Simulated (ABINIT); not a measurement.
SrAlGeH (P3m1), treated twice.

```cif
data_structure
_symmetry_space_group_name_H-M 'P 1'
_symmetry_Int_Tables_number 1
_cell_length_a 4.2658
_cell_length_b 4.2658
_cell_length_c 4.9673
_cell_angle_alpha 90.000
_cell_angle_beta 90.000
_cell_angle_gamma 120.000
_cell_volume 78.28
loop_
_atom_site_label
_atom_site_type_symbol
_atom_site_fract_x
_atom_site_fract_y
_atom_site_fract_z
_atom_site_occupancy
Sr1 Sr 0.33333 0.66667 0.00460 1
Al2 Al 0.00000 0.00000 0.45805 1
Ge3 Ge 0.66667 0.33333 0.56130 1
H4 H 0.00000 0.00000 0.10525 1
```

The cell and positions are those that the Materials Project relaxed with its own functionals (PBE, PBE+U or r2SCAN), kept fixed.

The first (ABINIT, G0W0 on LDA, norm-conserving files, 3×3×2 mesh, 69 bands, screening to 106.1 eV, Godby-Needs plasmon pole) moved the gap on the mesh from 1.01 eV to 1.36 eV.

**Question.** What gap does the second give (ABINIT, evGW0 on LDA, norm-conserving files, 3×3×2 mesh, 69 bands, screening to 106.1 eV, Godby-Needs plasmon pole, carried to self-consistency)?

1.41 eV, that is +0.05 eV from the first. Updating the levels in G widens the gap a little.

A denser mesh or path gives a starting gap of 0.66 eV: the GW mesh misses a band edge, so its gaps are not the fundamental one.

The 3×3×2 mesh is coarse for this cell, which bears on the long-range parts of exchange and screening.

Wall times in the study that this comes from, which may hold more runs than are used here (ABINIT, LDA, SrAlGeH, 4 atoms, cutoff 56 Ha), on shared hosts:

| run | k-mesh | bands | screening cutoff | frequencies | hardware | runs | wall time |
| --- | --- | --- | --- | --- | --- | --- | --- |
| SCF | 6×6×4 | – | – | – | 8 MPI ranks of Arm Neoverse V1 | 1 | 46 s |
| states at fixed density | 3×3×2 | 75 | – | – | 6 MPI ranks of Arm Neoverse V1 | 1 | 29 s |
| screening | 3×3×2 | 69 | 3.9 Ha | plasmon pole | 8 MPI ranks of Arm Neoverse V1 | 1 | 14 s |
| G0W0 self-energy | 3×3×2 | 69 | 3.9 Ha | plasmon pole | 8 MPI ranks of Arm Neoverse V1 | 1 | 7.6 s |
| evGW0 self-energy, one cycle | 3×3×2 | 69 | 3.9 Ha | plasmon pole | 8 MPI ranks of Arm Neoverse V1 | 3 | 20 s each |

Each time is that of one step. Some steps read the files of earlier runs, which need not all be listed here.

[Paths, hosts, dates, memory and timing lines, banners, echoed tables and standing remarks are left out of the program output.]

[Logs are printed without paths, hosts, clocks, repeated set-up lines and the standing remarks that a program may print on its own settings, such as how far it seeks lower states.]

[Runs of the session that timed out or met a known fault of the program may be left out.]

[Hosts, paths, dates, database ids (printed as entryN), source tags and the programs' standing remarks are cut or masked in the printed files.]

[G0W0 gaps are taken among the corrected bands and points alone; a level outside them can change the order at an edge.]

[Where the unnamed code stands beside ABINIT at settings called matched, ABINIT's density can come from a denser mesh and the files from another edition; pairs whose starting gaps differed by over 0.03 eV were left out, so agreement reads better than it is.]
